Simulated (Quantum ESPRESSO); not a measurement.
# Carriers in MgSe, part 3 of 4

How do electrons and holes move in MgSe? Find the band edges, their curvature and the transport coefficients against doping.

Quantum ESPRESSO 7.5; DFT PBEsol, scalar-relativistic, plane waves, PseudoDojo norm-conserving pseudopotentials.

So far, gap on the ground-state mesh (eV): step 2 (a first look on a coarse mesh) 1.77; step 3 (ground state) 1.77.

The database entry behind the starting cell differs from later determinations by our own check (0.1 to 0.3 % short, probably kX units), so it need not match the best structure at ambient conditions.

### 4. Bands over the whole zone

A mesh of 20×20×20 points at fixed density shows where the extrema lie and feeds the interpolation.

Input file nscf.in:

```
&CONTROL
  verbosity = 'high'
  calculation = 'nscf'
  prefix      = 'x'
  outdir      = './tmp'
  pseudo_dir  = './pseudo'
/
&SYSTEM
  nbnd = 21
  ibrav       = 0
  nat         = 2
  ntyp        = 2
  ecutwfc     = 86.0
  occupations = 'fixed'
/
&ELECTRONS
  diago_full_acc = .true.
  diago_thr_init = 1.0d-9
  conv_thr         = 1.0d-12
  mixing_beta      = 0.7
  electron_maxstep = 100
/
ATOMIC_SPECIES
 Mg     24.3050  Mg.upf
 Se     78.9710  Se.upf
CELL_PARAMETERS angstrom
     0.000000000    2.725500000    2.725500000
     2.725500000    0.000000000    2.725500000
     2.725500000    2.725500000    0.000000000
ATOMIC_POSITIONS crystal
 Mg     0.000000000   0.000000000   0.000000000
 Se     0.500000000   0.500000000   0.500000000
K_POINTS automatic
 20 20 20 0 0 0
```

Started as:

```bash
$ OMP_NUM_THREADS=1 mpirun -n 4 pw.x -nk 4 -in nscf.in > nscf.out
```

Output:

```text
[banner, memory and clock lines left out]
Program PWSCF v.7.5

     Atomic positions and unit cell read from directory:
     ./tmp/x.save/

     Message from routine setup:
     using ibrav=0 with symmetry is DISCOURAGED, use correct ibrav instead

     G-vector sticks info

     bravais-lattice index     =            0
     lattice parameter (alat)  =       7.2838  a.u.
     unit-cell volume          =     273.2531 (a.u.)^3
     number of atoms/cell      =            2
     number of atomic types    =            2
     number of electrons       =        26.00
     number of Kohn-Sham states=           21
     kinetic-energy cutoff     =      86.0000  Ry
     charge density cutoff     =     344.0000  Ry
     Exchange-correlation= PBESOL
                           (   1   4  10   8   0   0   0)

     celldm(1)=   7.283834  celldm(2)=   0.000000  celldm(3)=   0.000000
     celldm(4)=   0.000000  celldm(5)=   0.000000  celldm(6)=   0.000000

     crystal axes: (cart. coord. in units of alat)
               a(1) = (   0.000000   0.707107   0.707107 )
               a(2) = (   0.707107   0.000000   0.707107 )
               a(3) = (   0.707107   0.707107   0.000000 )

     reciprocal axes: (cart. coord. in units 2 pi/alat)
               b(1) = ( -0.707107  0.707107  0.707107 )
               b(2) = (  0.707107 -0.707107  0.707107 )
               b(3) = (  0.707107  0.707107 -0.707107 )

     PseudoPot. # 1 for Mg read from file:
     ./pseudo/Mg.upf
     Pseudo is Norm-conserving, Zval = 10.0
     Using radial grid of 1510 points,  4 beta functions with:
                l(1) =   0
                l(2) =   0
                l(3) =   1
                l(4) =   1

     PseudoPot. # 2 for Se read from file:
     ./pseudo/Se.upf
     Pseudo is Norm-conserving + core correction, Zval = 16.0
     Using radial grid of 1198 points,  6 beta functions with:
                l(1) =   0
                l(2) =   0
                l(3) =   1
                l(4) =   1
                l(5) =   2
                l(6) =   2

     atomic species   valence    mass     pseudopotential
     Mg               10.00    24.30500     Mg( 1.00)
     Se               16.00    78.97100     Se( 1.00)

     48 Sym. Ops., with inversion, found

   Cartesian axes

     site n.     atom                  positions (alat units)
         1        Mg     tau(   1) = (   0.0000000   0.0000000   0.0000000  )
         2        Se     tau(   2) = (   0.7071068   0.7071068   0.7071068  )

   Crystallographic axes

     site n.     atom                  positions (cryst. coord.)
         1        Mg     tau(   1) = (  0.0000000  0.0000000  0.0000000  )
         2        Se     tau(   2) = (  0.5000000  0.5000000  0.5000000  )

     number of k points=   256
                       cart. coord. in units 2pi/alat
        k(    1) = (   0.0000000   0.0000000   0.0000000), wk =   0.0002500
        k(    2) = (   0.0353553   0.0353553  -0.0353553), wk =   0.0020000
        k(    3) = (   0.0707107   0.0707107  -0.0707107), wk =   0.0020000
        k(    4) = (   0.1060660   0.1060660  -0.1060660), wk =   0.0020000
        k(    5) = (   0.1414214   0.1414214  -0.1414214), wk =   0.0020000
        k(    6) = (   0.1767767   0.1767767  -0.1767767), wk =   0.0020000
        [...]

                       cryst. coord.
        k(    1) = (   0.0000000   0.0000000   0.0000000), wk =   0.0002500
        k(    2) = (  -0.0000000  -0.0000000   0.0500000), wk =   0.0020000
        k(    3) = (  -0.0000000  -0.0000000   0.1000000), wk =   0.0020000
        k(    4) = (   0.0000000   0.0000000   0.1500000), wk =   0.0020000
        k(    5) = (  -0.0000000  -0.0000000   0.2000000), wk =   0.0020000
        k(    6) = (   0.0000000   0.0000000   0.2500000), wk =   0.0020000
        [...]

     Dense  grid:    29603 G-vectors     FFT dimensions: (  45,  45,  45)

     Dynamical RAM for                 wfc:       1.18 MB

     Dynamical RAM for     wfc (w. buffer):       1.18 MB

     Dynamical RAM for           str. fact:       0.90 MB

     Dynamical RAM for           local pot:       0.00 MB

     Dynamical RAM for          nlocal pot:       1.46 MB

     Dynamical RAM for                qrad:       2.98 MB

     Dynamical RAM for          rho,v,vnew:       3.44 MB

     Dynamical RAM for           G-vectors:       1.92 MB

     Dynamical RAM for          h,s,v(r/c):       0.08 MB

     Dynamical RAM for          <psi|beta>:       0.01 MB

     Dynamical RAM for                 psi:       2.36 MB

     Dynamical RAM for                hpsi:       2.36 MB

     Dynamical RAM for      wfcinit/wfcrot:       2.37 MB

     The potential is recalculated from file :
     ./tmp/x.save/charge-density

     Starting wfcs are   14 randomized atomic wfcs +    7 random wfcs

     Band Structure Calculation
     Davidson diagonalization with overlap

     Computing kpt #:     1  of    64 on this pool

     Computing kpt #:     2  of    64 on this pool

     Computing kpt #:     3  of    64 on this pool

     Computing kpt #:     4  of    64 on this pool

     Computing kpt #:     5  of    64 on this pool

     Computing kpt #:     6  of    64 on this pool

     Computing kpt #:     7  of    64 on this pool

     Computing kpt #:     8  of    64 on this pool

     Computing kpt #:     9  of    64 on this pool

     Computing kpt #:    10  of    64 on this pool

     Computing kpt #:    11  of    64 on this pool

     Computing kpt #:    12  of    64 on this pool

     Computing kpt #:    13  of    64 on this pool

     Computing kpt #:    14  of    64 on this pool

     Computing kpt #:    15  of    64 on this pool

     Computing kpt #:    16  of    64 on this pool

[...]
Computing kpt #:    57  of    64 on this pool

     Computing kpt #:    58  of    64 on this pool

     Computing kpt #:    59  of    64 on this pool

     Computing kpt #:    60  of    64 on this pool

     Computing kpt #:    61  of    64 on this pool

     Computing kpt #:    62  of    64 on this pool

     Computing kpt #:    63  of    64 on this pool

     Computing kpt #:    64  of    64 on this pool

     ethr =  1.00E-09,  avg # of iterations = 26.9

     End of band structure calculation

          k = 0.0000 0.0000 0.0000 (  3695 PWs)   bands (ev):

   -67.0332 -38.3375 -38.3375 -38.3294 -38.3294 -38.3294 -33.9751 -33.9751
   -33.9751  -4.9922   7.9809   7.9809   7.9809  10.4761  15.3606  15.3606
    15.3606  18.0039  18.0039  18.7956  19.1810

          k = 0.0354 0.0354-0.0354 (  3701 PWs)   bands (ev):

   -67.0332 -38.3375 -38.3375 -38.3294 -38.3294 -38.3294 -33.9752 -33.9751
   -33.9751  -4.9704   7.7098   7.9635   7.9635  10.7139  15.2613  15.4129
    15.4129  17.6517  17.6517  18.9850  19.1839

          k = 0.0707 0.0707-0.0707 (  3692 PWs)   bands (ev):

   -67.0331 -38.3375 -38.3375 -38.3293 -38.3293 -38.3293 -33.9754 -33.9751
   -33.9751  -4.9058   7.0983   7.9141   7.9141  11.2072  15.0789  15.5372
    15.5372  17.1377  17.1377  18.8459  19.8245

          k = 0.1061 0.1061-0.1061 (  3683 PWs)   bands (ev):

   -67.0331 -38.3375 -38.3375 -38.3293 -38.3293 -38.3293 -33.9758 -33.9751
   -33.9751  -4.8017   6.3752   7.8405   7.8405  11.6707  15.0174  15.5848
    15.5848  16.8628  16.8628  18.5498  20.8323

     [... levels at further points cut ...]
          k =-0.7071 0.3536 0.0000 (  3676 PWs)   bands (ev):

   -67.0330 -38.3375 -38.3374 -38.3291 -38.3291 -38.3287 -33.9774 -33.9774
   -33.9763  -3.5078   4.6319   4.6319   5.4116  12.5168  14.9086  15.4797
    15.4797  21.0448  21.0448  22.8245  24.4517

     highest occupied, lowest unoccupied level (ev):     7.9809    9.7538

     XML data file, pseudopotentials, collected wavefunctions
```

The job ended after 22 s (4 MPI ranks of Intel Xeon 6975P-C (Granite Rapids), shared host; peak memory 0.08 GiB).

This step gave:

* gap on the band mesh: 1.773 eV

### 5. Effective masses

The curvature is taken from levels at small steps around each extremum, in 13 directions and at two step lengths.

bands.in, as its differences from nscf.in of step 4:

```diff
@@ -2,3 +2,3 @@
   verbosity = 'high'
-  calculation = 'nscf'
+  calculation = 'bands'
   prefix      = 'x'
@@ -32,3 +32,12 @@
  Se     0.500000000   0.500000000   0.500000000
-K_POINTS automatic
- 20 20 20 0 0 0
+K_POINTS crystal
+ 159
+   0.000000000 -0.500000000 -0.500000000 1
+   0.000000000 -0.482648928 -0.482648928 1
+   0.017351072 -0.500000000 -0.482648928 1
+   0.017351072 -0.482648928 -0.500000000 1
+   0.012269061 -0.487730939 -0.475461879 1
+  -0.012269061 -0.487730939 -0.500000000 1
+   0.012269061 -0.475461879 -0.487730939 1
+  -0.012269061 -0.500000000 -0.487730939 1
+      [... 151 more points cut here ...]
```

Started as:

```bash
$ OMP_NUM_THREADS=1 mpirun -n 4 pw.x -nk 4 -in bands.in > bands.out
```

Output:

```text
[banner, memory and clock lines left out]
Program PWSCF v.7.5

     Atomic positions and unit cell read from directory:
     ./tmp/x.save/

     Message from routine setup:
     using ibrav=0 with symmetry is DISCOURAGED, use correct ibrav instead

     G-vector sticks info

     bravais-lattice index     =            0
     lattice parameter (alat)  =       7.2838  a.u.
     unit-cell volume          =     273.2531 (a.u.)^3
     number of atoms/cell      =            2
     number of atomic types    =            2
     number of electrons       =        26.00
     number of Kohn-Sham states=           21
     kinetic-energy cutoff     =      86.0000  Ry
     charge density cutoff     =     344.0000  Ry
     Exchange-correlation= PBESOL
                           (   1   4  10   8   0   0   0)

     celldm(1)=   7.283834  celldm(2)=   0.000000  celldm(3)=   0.000000
     celldm(4)=   0.000000  celldm(5)=   0.000000  celldm(6)=   0.000000

     crystal axes: (cart. coord. in units of alat)
               a(1) = (   0.000000   0.707107   0.707107 )
               a(2) = (   0.707107   0.000000   0.707107 )
               a(3) = (   0.707107   0.707107   0.000000 )

     reciprocal axes: (cart. coord. in units 2 pi/alat)
               b(1) = ( -0.707107  0.707107  0.707107 )
               b(2) = (  0.707107 -0.707107  0.707107 )
               b(3) = (  0.707107  0.707107 -0.707107 )

     PseudoPot. # 1 for Mg read from file:
     ./pseudo/Mg.upf
     Pseudo is Norm-conserving, Zval = 10.0
     Using radial grid of 1510 points,  4 beta functions with:
                l(1) =   0
                l(2) =   0
                l(3) =   1
                l(4) =   1

     PseudoPot. # 2 for Se read from file:
     ./pseudo/Se.upf
     Pseudo is Norm-conserving + core correction, Zval = 16.0
     Using radial grid of 1198 points,  6 beta functions with:
                l(1) =   0
                l(2) =   0
                l(3) =   1
                l(4) =   1
                l(5) =   2
                l(6) =   2

     atomic species   valence    mass     pseudopotential
     Mg               10.00    24.30500     Mg( 1.00)
     Se               16.00    78.97100     Se( 1.00)

     48 Sym. Ops., with inversion, found

   Cartesian axes

     site n.     atom                  positions (alat units)
         1        Mg     tau(   1) = (   0.0000000   0.0000000   0.0000000  )
         2        Se     tau(   2) = (   0.7071068   0.7071068   0.7071068  )

   Crystallographic axes

     site n.     atom                  positions (cryst. coord.)
         1        Mg     tau(   1) = (  0.0000000  0.0000000  0.0000000  )
         2        Se     tau(   2) = (  0.5000000  0.5000000  0.5000000  )

     number of k points=   159
                       cart. coord. in units 2pi/alat
        k(    1) = (  -0.7071068   0.0000000   0.0000000), wk =   0.0125786
        k(    2) = (  -0.6825687  -0.0000000   0.0000000), wk =   0.0125786
        k(    3) = (  -0.7071068   0.0245381  -0.0000000), wk =   0.0125786
        k(    4) = (  -0.7071068  -0.0000000   0.0245381), wk =   0.0125786
        k(    5) = (  -0.6897557   0.0173511   0.0000000), wk =   0.0125786
        k(    6) = (  -0.6897557  -0.0173511   0.0000000), wk =   0.0125786
        [...]

                       cryst. coord.
        k(    1) = (   0.0000000  -0.5000000  -0.5000000), wk =   0.0125786
        k(    2) = (   0.0000000  -0.4826489  -0.4826489), wk =   0.0125786
        k(    3) = (   0.0173511  -0.5000000  -0.4826489), wk =   0.0125786
        k(    4) = (   0.0173511  -0.4826489  -0.5000000), wk =   0.0125786
        k(    5) = (   0.0122691  -0.4877309  -0.4754619), wk =   0.0125786
        k(    6) = (  -0.0122691  -0.4877309  -0.5000000), wk =   0.0125786
        [...]

     Dense  grid:    29603 G-vectors     FFT dimensions: (  45,  45,  45)

     Dynamical RAM for                 wfc:       1.18 MB

     Dynamical RAM for     wfc (w. buffer):       1.18 MB

     Dynamical RAM for           str. fact:       0.90 MB

     Dynamical RAM for           local pot:       0.00 MB

     Dynamical RAM for          nlocal pot:       1.46 MB

     Dynamical RAM for                qrad:       2.98 MB

     Dynamical RAM for          rho,v,vnew:       3.44 MB

     Dynamical RAM for           G-vectors:       1.92 MB

     Dynamical RAM for          h,s,v(r/c):       0.08 MB

     Dynamical RAM for          <psi|beta>:       0.01 MB

     Dynamical RAM for                 psi:       2.36 MB

     Dynamical RAM for                hpsi:       2.36 MB

     Dynamical RAM for      wfcinit/wfcrot:       2.37 MB

     The potential is recalculated from file :
     ./tmp/x.save/charge-density

     Starting wfcs are   14 randomized atomic wfcs +    7 random wfcs

     Band Structure Calculation
     Davidson diagonalization with overlap

     Computing kpt #:     1  of    40 on this pool

     Computing kpt #:     2  of    40 on this pool

     Computing kpt #:     3  of    40 on this pool

     Computing kpt #:     4  of    40 on this pool

     Computing kpt #:     5  of    40 on this pool

     Computing kpt #:     6  of    40 on this pool

     Computing kpt #:     7  of    40 on this pool

     Computing kpt #:     8  of    40 on this pool

     Computing kpt #:     9  of    40 on this pool

     Computing kpt #:    10  of    40 on this pool

     Computing kpt #:    11  of    40 on this pool

     Computing kpt #:    12  of    40 on this pool

     Computing kpt #:    13  of    40 on this pool

     Computing kpt #:    14  of    40 on this pool

     Computing kpt #:    15  of    40 on this pool

     Computing kpt #:    16  of    40 on this pool

[...]
Computing kpt #:    33  of    40 on this pool

     Computing kpt #:    34  of    40 on this pool

     Computing kpt #:    35  of    40 on this pool

     Computing kpt #:    36  of    40 on this pool

     Computing kpt #:    37  of    40 on this pool

     Computing kpt #:    38  of    40 on this pool

     Computing kpt #:    39  of    40 on this pool

     Computing kpt #:    40  of    40 on this pool

     ethr =  1.00E-09,  avg # of iterations = 31.8

     End of band structure calculation

          k =-0.7071 0.0000 0.0000 (  3692 PWs)   bands (ev):

   -67.0330 -38.3377 -38.3372 -38.3296 -38.3287 -38.3287 -33.9783 -33.9765
   -33.9765  -3.5442   3.6808   6.1830   6.1830   9.7538  11.8517  19.6066
    20.1001  20.1001  20.7342  23.9803  23.9803

          k =-0.6826-0.0000 0.0000 (  3692 PWs)   bands (ev):

   -67.0330 -38.3377 -38.3372 -38.3296 -38.3287 -38.3287 -33.9783 -33.9765
   -33.9765  -3.5496   3.6891   6.1869   6.1869   9.7664  11.8574  19.5593
    20.0752  20.0752  20.7187  24.0140  24.0140

          k =-0.7071 0.0245-0.0000 (  3692 PWs)   bands (ev):

   -67.0330 -38.3377 -38.3372 -38.3296 -38.3287 -38.3287 -33.9783 -33.9765
   -33.9765  -3.5438   3.6856   6.1694   6.1706   9.7797  11.8757  19.5788
    19.8815  20.1046  20.9290  23.9082  23.9844

          k =-0.7071-0.0000 0.0245 (  3692 PWs)   bands (ev):

   -67.0330 -38.3377 -38.3372 -38.3296 -38.3287 -38.3287 -33.9783 -33.9765
   -33.9765  -3.5438   3.6856   6.1694   6.1706   9.7797  11.8757  19.5788
    19.8815  20.1046  20.9290  23.9082  23.9844

     [... levels at further points cut ...]
          k = 0.0106-0.0106-0.0106 (  3695 PWs)   bands (ev):

   -67.0332 -38.3375 -38.3375 -38.3294 -38.3294 -38.3294 -33.9751 -33.9751
   -33.9751  -4.9902   7.9541   7.9793   7.9793  10.5001  15.3506  15.3655
    15.3655  17.9610  17.9610  18.8186  19.1761

     XML data file, pseudopotentials, collected wavefunctions
```

Run time: 14 s. Hardware: 4 MPI ranks; peak memory 0.08 GiB; 54 s of CPU time.

Numbers from this step:

| Property | Result |
| --- | --- |
| gap | 1.773 eV |
| least direct gap at the extrema | 2.495 eV |

Principal masses from central differences at 0.008 and 0.03 1/Å; none where several bands meet, where no mass tensor could be fitted or where the gap at the point is too small for a parabola; 0.04 and 0.08 1/Å away from Γ, extrapolated to zero step, since the plane-wave count jumps with k. Band extrema:

```tsv
band	point	k1	k2	k3	valleys in the zone	degeneracy	E - E_VBM (eV)	direct gap there (eV)	m1 (m_e)	m2 (m_e)	m3 (m_e)	DOS mass of one valley (m_e)	conductivity mass (m_e)	non-parabolicity (1/eV)
conduction	X	0	-0.5	-0.5	3	1	1.773	3.571	0.234	0.234	0.485	0.299	0.283	-
conduction	Γ	0	0	0	1	1	2.495	2.495	0.141	0.141	0.141	0.141	0.141	-
valence	Γ	0	0	0	1	3	0	2.495	-	-	-	-	-	-
```

Cartesian directions of the cell. Directional masses, by row:

```tsv
band	point	branch from the edge	offset from the edge (eV)	m along 100 (m_e)	m along 010 (m_e)	m along 001 (m_e)	m along 110 (m_e)	m along 101 (m_e)	m along 011 (m_e)	m along 111 (m_e)
conduction	X	1	0	0.485	0.234	0.234	0.316	0.316	0.234	0.283
conduction	Γ	1	0	0.141	0.141	0.141	0.141	0.141	0.141	0.141
valence	Γ	1	0	0.78	0.78	0.78	17.9	17.9	17.9	2.15
valence	Γ	2	0	0.78	0.78	0.78	0.778	0.778	0.778	2.15
valence	Γ	3	0	0.159	0.159	0.159	0.133	0.133	0.133	0.126
```

The band alignment (eV, zero at the valence-band maximum):

```tsv
	energy (eV)
conduction X	1.77
conduction Γ	2.50
valence Γ	0.00
valence Γ	0.00
valence Γ	0.00
```

The refined gap is 1.773 eV, within a few meV of the value on the ground-state mesh. The valence top is threefold here, which spin–orbit coupling would split.

[end of part 3 of 4]

[Launcher and loader lines and one remark on files are left out of these logs.]

[Logs are printed without paths, hosts, clocks, repeated set-up lines and the standing remarks that a program may print on its own settings, such as how far it seeks lower states.]

[Hosts, paths, dates, database ids (printed as entryN), source tags and the programs' standing remarks are cut or masked in the printed files.]
